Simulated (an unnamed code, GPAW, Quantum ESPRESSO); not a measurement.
# Bands by layer and vacuum level of monolayer H-TaSe2, part 6 of 9

Aim: the bands that angle-resolved photoemission would see on monolayer H-TaSe2, and the vacuum level. The plain 1×1 cell leaves out the charge-density wave that the real sheet forms. Spin–orbit coupling is left out of the bands unless a step names it.

From the literature, measured:
- Band energy, second non-dispersive CDW state, below Fermi level: 0.9 eV (ARPES; MBE monolayer on bilayer graphene; Weak non-dispersive feature seen near graphene K point, overlapping graphene pi bands; charge-density-wave phase on a substrate.). “Controlling structure and interfacial interaction of monolayer TaSe2 on bilayer graphene”, 2024, arxiv:2407.19207.
- Band energy, upper non-dispersive band, below Fermi level: 0.3 eV (ARPES; MBE-grown monolayer on bilayer graphene; 10 K; Weak non-dispersive state, seen in the graphene K-point spectrum and overlapping graphene pi bands; charge density wave phase). “Controlling structure and interfacial interaction of monolayer TaSe2 on bilayer graphene”, 2024, pmc:11018566.

unnamed code, Quantum ESPRESSO 7.5 and GPAW 26.7.0; DFT, LDA, plane-wave PAW, default files, scalar-relativistic (the session's first sound run).

So far, work function, upper face (eV): step 3 (relaxing the atoms, LDA) 5.60; step 4 (layer-resolved bands, DOS and potential, LDA) 5.60; step 6 (Quantum ESPRESSO: planar potential) 5.61.

## Step 8: Quantum ESPRESSO: bands

Level of this step: DFT, LDA, plane waves, ultrasoft GBRV pseudopotentials, scalar-relativistic (Quantum ESPRESSO).

The bands are solved at chosen points on the fixed potential, and their plane-wave coefficients give each state's share by layer.

bands.in

```
&control
  calculation = 'bands'
  prefix = 'pes'
  outdir = './tmp'
  pseudo_dir = './pp'
  verbosity = 'high'
/
&system
  ibrav = 0
  nat = 3
  ntyp = 2
  ecutwfc = 40.0
  ecutrho = 200.0
  occupations = 'smearing'
  nbnd = 21
  smearing = 'fd'
  degauss = 0.00367
  nspin = 2
  starting_magnetization(2) = -0.046
/
&electrons
  conv_thr = 3e-09
  mixing_beta = 0.3
  electron_maxstep = 120
  mixing_mode = 'local-TF'
  diago_full_acc = .true.
/
ATOMIC_SPECIES
Se 78.9710 se_lda_v1.uspp.F.UPF
Ta 180.9479 ta_lda_v1.uspp.F.UPF
CELL_PARAMETERS angstrom
 3.361257090 -0.000000000 0.000000000
 -1.680628545 2.910934029 -0.000000000
 0.000000000 -0.000000000 18.330275600
ATOMIC_POSITIONS crystal
Se 0.333333333 0.666666667 0.590729742
Ta 0.666666667 0.333333333 0.500026919
Se 0.333333333 0.666666667 0.409324475
K_POINTS crystal
48
 0.33333333 0.33333333 0.00000000 1
 0.31666667 0.31666667 0.00000000 1
 0.30000000 0.30000000 0.00000000 1
 0.28333333 0.28333333 0.00000000 1
 0.26666667 0.26666667 0.00000000 1
 0.25000000 0.25000000 0.00000000 1
 ! [... 40 more points ...]
 0.36666667 0.26666667 0.00000000 1
 0.35000000 0.30000000 0.00000000 1
```

Started as:

```console
$ OMP_NUM_THREADS=1 mpirun -n 8 pw.x -nk 8 -in bands.in > bands.out
```

Output:

```text
[banner, memory and clock lines left out]
Program PWSCF v.7.5 starts

          URL

     Atomic positions and unit cell read from directory:
     ./tmp/pes.save/

     Message from routine setup:
     using ibrav=0 with symmetry is DISCOURAGED, use correct ibrav instead

     G-vector sticks info

     bravais-lattice index     =            0
     lattice parameter (alat)  =       6.3519  a.u.
     unit-cell volume          =    1210.3186 (a.u.)^3
     number of atoms/cell      =            3
     number of atomic types    =            2
     number of electrons       =        25.00
     number of Kohn-Sham states=           21
     kinetic-energy cutoff     =      40.0000  Ry
     charge density cutoff     =     200.0000  Ry
     Exchange-correlation= SLA  PZ   NOGX NOGC
                           (   1   1   0   0   0   0   0)

     celldm(1)=   6.351855  celldm(2)=   0.000000  celldm(3)=   0.000000
     celldm(4)=   0.000000  celldm(5)=   0.000000  celldm(6)=   0.000000

     crystal axes: (cart. coord. in units of alat)
               a(1) = (   1.000000  -0.000000   0.000000 )
               a(2) = (  -0.500000   0.866025  -0.000000 )
               a(3) = (   0.000000  -0.000000   5.453399 )

     reciprocal axes: (cart. coord. in units 2 pi/alat)
               b(1) = (  1.000000  0.577350  0.000000 )
               b(2) = (  0.000000  1.154701  0.000000 )
               b(3) = (  0.000000  0.000000  0.183372 )

     PseudoPot. # 1 for Se read from file:
     ./pp/se_lda_v1.uspp.F.UPF
     Pseudo is Ultrasoft + core correction, Zval =  6.0
     Generated by new atomic code, or converted to UPF format
     Using radial grid of  877 points,  6 beta functions with:
                l(1) =   0
                l(2) =   0
                l(3) =   1
                l(4) =   1
                l(5) =   2
                l(6) =   2
     Q(r) pseudized with  8 coefficients,  rinner =    1.300   1.300   1.300
                                                       1.300   1.300

     PseudoPot. # 2 for Ta read from file:
     ./pp/ta_lda_v1.uspp.F.UPF
     Pseudo is Ultrasoft + core correction, Zval = 13.0
     Generated by new atomic code, or converted to UPF format
     Using radial grid of  921 points,  7 beta functions with:
                l(1) =   0
                l(2) =   0
                l(3) =   1
                l(4) =   1
                l(5) =   2
                l(6) =   2
                l(7) =   3
     Q(r) pseudized with  6 coefficients,  rinner =    1.300   1.300   1.300
                                                       1.300   1.300   1.300
                                                       1.300

     atomic species   valence    mass     pseudopotential
     Se                6.00    78.97100     Se( 1.00)
     Ta               13.00   180.94790     Ta( 1.00)

     Starting magnetic structure
     atomic species   magnetization
     Se              0.000
     Ta             -0.046

      6 Sym. Ops. (no inversion) found

                                    s                        frac. trans.

      isym =  1     identity

 cryst.   s( 1) = (     1          0          0      )
                  (     0          1          0      )
                  (     0          0          1      )

 cart.    s( 1) = (  1.0000000  0.0000000  0.0000000 )
                  (  0.0000000  1.0000000  0.0000000 )
                  (  0.0000000  0.0000000  1.0000000 )

      isym =  2     120 deg rotation - cryst. axis [0,0,1]

 cryst.   s( 2) = (     0          1          0      )
                  (    -1         -1          0      )
                  (     0          0          1      )

 cart.    s( 2) = ( -0.5000000 -0.8660254  0.0000000 )
                  (  0.8660254 -0.5000000  0.0000000 )
                  (  0.0000000  0.0000000  1.0000000 )

      isym =  3     120 deg rotation - cryst. axis [0,0,-1]

 cryst.   s( 3) = (    -1         -1          0      )
                  (     1          0          0      )
                  (     0          0          1      )

 cart.    s( 3) = ( -0.5000000  0.8660254  0.0000000 )
                  ( -0.8660254 -0.5000000  0.0000000 )
                  (  0.0000000  0.0000000  1.0000000 )

      isym =  4     inv. 180 deg rotation - cart. axis [1,0,0]

 cryst.   s( 4) = (    -1          0          0      )
                  (     1          1          0      )
                  (     0          0          1      )

 cart.    s( 4) = ( -1.0000000  0.0000000  0.0000000 )
                  (  0.0000000  1.0000000  0.0000000 )
                  (  0.0000000  0.0000000  1.0000000 )

      isym =  5     inv. 180 deg rotation - cryst. axis [0,1,0]

 cryst.   s( 5) = (     1          1          0      )
                  (     0         -1          0      )
                  (     0          0          1      )

 cart.    s( 5) = (  0.5000000  0.8660254  0.0000000 )
                  (  0.8660254 -0.5000000  0.0000000 )
                  (  0.0000000  0.0000000  1.0000000 )

      isym =  6     inv. 180 deg rotation - cryst. axis [1,1,0]

 cryst.   s( 6) = (     0         -1          0      )
                  (    -1          0          0      )
                  (     0          0          1      )

 cart.    s( 6) = (  0.5000000 -0.8660254  0.0000000 )
                  ( -0.8660254 -0.5000000  0.0000000 )
                  (  0.0000000  0.0000000  1.0000000 )

   Cartesian axes

     site n.     atom                  positions (alat units)
         1        Se     tau(   1) = (  -0.0000000   0.5773503   3.2214849  )
         2        Ta     tau(   2) = (   0.5000000   0.2886751   2.7268462  )
         3        Se     tau(   3) = (  -0.0000000   0.5773503   2.2322096  )

   Crystallographic axes

     site n.     atom                  positions (cryst. coord.)
         1        Se     tau(   1) = (  0.3333333  0.6666667  0.5907297  )
         2        Ta     tau(   2) = (  0.6666667  0.3333333  0.5000269  )
         3        Se     tau(   3) = (  0.3333333  0.6666667  0.4093245  )

     number of k points=    48  Fermi-Dirac smearing, width (Ry)=  0.0037
                       cart. coord. in units 2pi/alat
        k(    1) = (   0.3333333   0.5773503   0.0000000), wk =   0.0208333
        k(    2) = (   0.3166667   0.5484828   0.0000000), wk =   0.0208333
        k(    3) = (   0.3000000   0.5196152   0.0000000), wk =   0.0208333
        k(    4) = (   0.2833333   0.4907477   0.0000000), wk =   0.0208333
        k(    5) = (   0.2666667   0.4618802   0.0000000), wk =   0.0208333
        k(    6) = (   0.2500000   0.4330127   0.0000000), wk =   0.0208333
        k(    7) = (   0.2333333   0.4041452   0.0000000), wk =   0.0208333
[...]
k(   13) = (   0.1333333   0.2309401   0.0000000), wk =   0.0208333
        k(   14) = (   0.1166667   0.2020726   0.0000000), wk =   0.0208333
        k(   15) = (   0.1000000   0.1732051   0.0000000), wk =   0.0208333
        k(   16) = (   0.0833333   0.1443376   0.0000000), wk =   0.0208333
[...]
cryst. coord.
[...]
k(   41) = (   0.4666667   0.0666667   0.0000000), wk =   0.0208333
        k(   42) = (   0.4500000   0.1000000   0.0000000), wk =   0.0208333
        k(   43) = (   0.4333333   0.1333333   0.0000000), wk =   0.0208333
        k(   44) = (   0.4166667   0.1666667   0.0000000), wk =   0.0208333
        k(   45) = (   0.4000000   0.2000000   0.0000000), wk =   0.0208333
        k(   46) = (   0.3833333   0.2333333   0.0000000), wk =   0.0208333
        k(   47) = (   0.3666667   0.2666667   0.0000000), wk =   0.0208333
        k(   48) = (   0.3500000   0.3000000   0.0000000), wk =   0.0208333

     Dense  grid:    57833 G-vectors     FFT dimensions: (  30,  30, 160)

     Smooth grid:    41377 G-vectors     FFT dimensions: (  25,  25, 144)

     Generating pointlists ...
     new r_m :   0.3136 (alat units)  1.9920 (a.u.) for type    1
     new r_m :   0.3136 (alat units)  1.9920 (a.u.) for type    2

     The potential is recalculated from file :
     ./tmp/pes.save/charge-density

     negative rho (up, down):  4.706E-02 4.706E-02
     Starting wfcs are   21 randomized atomic wfcs

     Band Structure Calculation
     Davidson diagonalization with overlap

     Computing kpt #:     1  of    12 on this pool

     Computing kpt #:     2  of    12 on this pool

     Computing kpt #:     3  of    12 on this pool

     Computing kpt #:     4  of    12 on this pool

     Computing kpt #:     5  of    12 on this pool

     Computing kpt #:     6  of    12 on this pool

     Computing kpt #:     7  of    12 on this pool

     Computing kpt #:     8  of    12 on this pool

     Computing kpt #:     9  of    12 on this pool

     Computing kpt #:    10  of    12 on this pool

     Computing kpt #:    11  of    12 on this pool

     Computing kpt #:    12  of    12 on this pool

     ethr =  1.20E-11,  avg # of iterations = 65.8

     End of band structure calculation

 ------ SPIN UP ------------

          k = 0.3333 0.5774 0.0000 (  5154 PWs)   bands (ev):

   -68.0646 -34.6926 -34.6587 -34.5462 -12.4899 -12.3811  -5.1039  -4.9821
    -4.1621  -3.5392  -3.0501  -2.0064   0.4759   2.1705   3.5206   4.2440
     5.5572   6.0995   6.6898   8.5929   9.6133

          k = 0.3167 0.5485 0.0000 (  5138 PWs)   bands (ev):

   -68.0647 -34.6966 -34.6530 -34.5464 -12.5001 -12.3859  -5.0888  -5.0349
    -4.0890  -3.5335  -3.0562  -1.9905   0.4356   2.2236   3.5330   4.2008
     5.5265   6.0708   6.7768   8.5663   9.4311

          k = 0.3000 0.5196 0.0000 (  5138 PWs)   bands (ev):

   -68.0649 -34.7035 -34.6413 -34.5472 -12.5331 -12.4011  -5.1353  -5.0407
    -3.9355  -3.5100  -3.0750  -1.9418   0.3285   2.3615   3.5618   4.0718
     5.4480   6.0703   6.9547   8.4705   9.0418

          k = 0.2833 0.4907 0.0000 (  5144 PWs)   bands (ev):

   -68.0652 -34.7089 -34.6277 -34.5486 -12.5910 -12.4271  -5.2203  -4.9564
    -3.8123  -3.4242  -3.1018  -1.8641   0.1881   2.5300   3.5926   3.8877
     5.3455   6.1369   7.1635   8.3017   8.6303

          k = 0.2667 0.4619 0.0000 (  5146 PWs)   bands (ev):

   -68.0656 -34.7109 -34.6135 -34.5507 -12.6746 -12.4639  -5.2639  -4.8343
    -3.7915  -3.2363  -3.1287  -1.7650   0.0450   2.6606   3.6092   3.7036
     5.2420   6.2554   7.3722   8.0774   8.2729

          k = 0.2500 0.4330 0.0000 (  5152 PWs)   bands (ev):

   -68.0662 -34.7093 -34.5992 -34.5534 -12.7827 -12.5107  -5.2574  -4.6750
    -3.8434  -3.1470  -2.9933  -1.6534  -0.0809   2.6875   3.5730   3.5971
     5.1546   6.4113   7.4712   7.8198   8.0796

          k = 0.2333 0.4041 0.0000 (  5156 PWs)   bands (ev):

   -68.0669 -34.7035 -34.5853 -34.5569 -12.9124 -12.5663  -5.1998  -4.4806
    -3.9387  -3.1494  -2.7344  -1.5373  -0.1800   2.6024   3.4982   3.5488
     5.0886   6.5930   7.3237   7.5458   8.0609

          k = 0.2167 0.3753 0.0000 (  5152 PWs)   bands (ev):

   -68.0677 -34.6939 -34.5718 -34.5608 -13.0595 -12.6289  -5.0945  -4.2549
    -4.0662  -3.1296  -2.4770  -1.4234  -0.2509   2.4675   3.4280   3.4673
     5.0354   6.7304   7.1540   7.2673   7.8486

          k = 0.2000 0.3464 0.0000 (  5164 PWs)   bands (ev):

[...]
4.9771   6.6160   6.9916   7.2453   7.5617

          k = 0.1833 0.3175 0.0000 (  5175 PWs)   bands (ev):

[...]
4.8965   6.3727   6.7234   7.2754   7.4671

          k = 0.1667 0.2887 0.0000 (  5169 PWs)   bands (ev):

[...]
4.7834   6.1179   6.4654   7.0073   7.6600

          k = 0.1500 0.2598 0.0000 (  5185 PWs)   bands (ev):

[...]
4.6361   5.8728   6.2202   6.7530   7.7446

          k = 0.1333 0.2309 0.0000 (  5189 PWs)   bands (ev):

[...]
4.4598   5.6433   5.9907   6.5105   7.6344

          k = 0.1167 0.2021 0.0000 (  5203 PWs)   bands (ev):

[...]
4.2630   5.4314   5.7801   6.2737   7.3488

          k = 0.1000 0.1732 0.0000 (  5203 PWs)   bands (ev):

[...]
4.0566   5.2363   5.5917   6.0331   6.9978

          k = 0.0833 0.1443 0.0000 (  5203 PWs)   bands (ev):

[...]
3.8523   5.0536   5.4279   5.7786   6.6671

[...]
------ SPIN DOWN ----------

[...]
k = 0.4667 0.3464 0.0000 (  5160 PWs)   bands (ev):

[...]
4.7521   4.7608   7.3189   7.5586   8.5329

          k = 0.4500 0.3753 0.0000 (  5154 PWs)   bands (ev):

[...]
4.5128   4.8994   7.5408   7.9127   8.6197

          k = 0.4333 0.4041 0.0000 (  5140 PWs)   bands (ev):

[...]
4.5602   5.0720   7.8211   8.2166   8.7591

          k = 0.4167 0.4330 0.0000 (  5138 PWs)   bands (ev):

[...]
4.7899   5.2650   8.0712   8.3786   8.4624

          k = 0.4000 0.4619 0.0000 (  5148 PWs)   bands (ev):

   -68.0653 -34.7284 -34.6063 -34.5492 -12.5954 -12.4349  -5.5338  -4.9570
    -3.8104  -3.0416  -2.9483  -1.8766   0.1126   2.7159   3.8264   3.9099
     5.0268   5.4684   7.8626   8.4574   8.5843

          k = 0.3833 0.4907 0.0000 (  5140 PWs)   bands (ev):

   -68.0651 -34.7181 -34.6229 -34.5481 -12.5562 -12.4144  -5.3633  -5.0092
    -3.8257  -3.2698  -3.0594  -1.9171   0.2295   2.5308   3.6850   4.0193
     5.2433   5.6740   7.4667   8.5065   8.8956

          k = 0.3667 0.5196 0.0000 (  5138 PWs)   bands (ev):

   -68.0649 -34.7073 -34.6391 -34.5472 -12.5224 -12.3972  -5.1905  -5.0566
    -3.9250  -3.4664  -3.0609  -1.9593   0.3450   2.3552   3.5892   4.1250
     5.4147   5.8710   7.0947   8.5447   9.2040

          k = 0.3500 0.5485 0.0000 (  5154 PWs)   bands (ev):

   -68.0648 -34.6975 -34.6527 -34.5466 -12.4988 -12.3855  -5.0909  -5.0441
    -4.0846  -3.5292  -3.0544  -1.9929   0.4379   2.2219   3.5363   4.2088
     5.5219   6.0336   6.8050   8.5769   9.4749

     XML data file, pseudopotentials, collected wavefunctions

```

A(k,E), total, spin up over k along the path and E. Zero: Fermi level.

Ten even steps from '_' (0.01 eV⁻¹) to '@' (3.29 eV⁻¹), each cell a mean:
```
__::======..::--****--..__..--**++**##**--..________::==::__
==--____..======::______________......__________________--==
____________________________________________________________
____________________________________________________________
--..________________..........__________________________..--
::--==::______..--==============--..______________..--==--::
______--========::______________::==--..__....::====::______
__________..::--====++%%%%%%++--....::++##%%%%##::__________
______::======--::==++--::--++########**==::..::==..________
--====--..::====####++**##**++++%%##++==++++====++##++====--
::..____----..----==%%@@%%@@@@++....--++==::......::--....::
--::::++----====++++--______::++==..____::==========**++----
++**%%**==--==----::__________..====::____________..::++**++
==**++++--==::--::______________..==--==::--==========++++==
==::..::##**++::__________________..==**%%==::..........::==
========::==++--__________________..--::..--==========----==
****++==--..__::==::__________..==--::----________....++##**
__________________--==========--..______::==--..::====::____
______________________......________________::----..________
____________________________________________________________
____________________________________________________________
____________________________________________________________
```
Columns: k along the path (Å⁻¹) from 0 to 2.95; rows upwards: E (eV) from -7.7 to 3.07.

Peaks of A(k,E) at the labelled points: for each region the eleven nearest the zero at most, each over 6 % of that point's highest, and the highest may be left out; weight and spread sum the levels within three half widths or 0.3 eV, so near peaks share levels. Peaks of the spectral function, the first 40 of 56 rows:

```
point  weight on  E (eV)  A (1/eV)  weight near the peak  rms spread of levels (eV)
    K      total   -4.82     9.432                     4                      0.061
    K      total   -4.78     9.447                     4                      0.061
    K      total   -3.92     6.752                     2                          0
    K      total    -3.3     6.872                     2                          0
    K      total   -2.82     6.738                     2                          0
    K      total   -1.76     6.451                     2                          0
    K      total    0.72     6.399                     2                          0
    K      total     2.4     6.388                     2                          0
    K        top   -4.76     2.763                 1.152                      0.061
    K        top   -3.92     1.934                 0.573                          0
    K        top    -3.3     1.733                 0.491                          0
    K        top   -2.82     2.614                 0.793                          0
    K        top   -1.76     1.833                 0.567                          0
    K        top    0.72     0.706                 0.219                          0
    K        top     2.4     0.246                 0.073                          0
    K     middle   -4.84     0.924                 0.376                      0.061
    K     middle   -3.92     1.101                 0.324                          0
    K     middle    -3.3     2.007                 0.616                          0
    K     middle   -2.82     0.322                 0.069                          0
    K     middle   -1.76     0.798                 0.245                          0
    K     middle    0.72     3.848                 1.208                          0
    K     middle     2.4     3.643                 1.146                          0
    Γ      total    -5.7     6.377                     2                          0
    Γ      total   -1.86     14.71                     6                      0.074
    Γ      total    -0.7     12.91                     4                          0
    Γ      total    0.58     6.466                     2                          0
    Γ        top    -5.7     1.407                 0.441                          0
    Γ        top   -1.86     2.409                 1.189                      0.078
    Γ        top   -1.74     2.593                 1.189                      0.078
    Γ        top    -0.7     2.876                 0.892                          0
    Γ        top    0.58      1.32                 0.407                          0
    Γ     middle    -5.7     2.362                 0.741                          0
    Γ     middle   -1.88     5.764                 1.889                      0.036
    Γ     middle    -0.7      2.14                 0.656                          0
    Γ     middle    0.58     1.605                 0.498                          0
    M      total   -5.84     6.414                     2                          0
    M      total   -4.56     6.518                     2                          0
    M      total    -3.7     6.487                     2                          0
    M      total    -2.5     6.546                     2                          0
    M      total    -1.6     6.589                     2                          0
```

(Part 6 of 9 ends here.)

[Logs are printed without paths, hosts, clocks, repeated set-up lines and the standing remarks that a program may print on its own settings, such as how far it seeks lower states.]

[Hosts, paths, dates, database ids (printed as entryN), source tags and the programs' standing remarks are cut or masked in the printed files.]

[Maps of the electrostatic potential energy from the unnamed code leave out the sawtooth potential of an applied field or a dipole correction, so their vacuum need not be flat; work functions include it.]
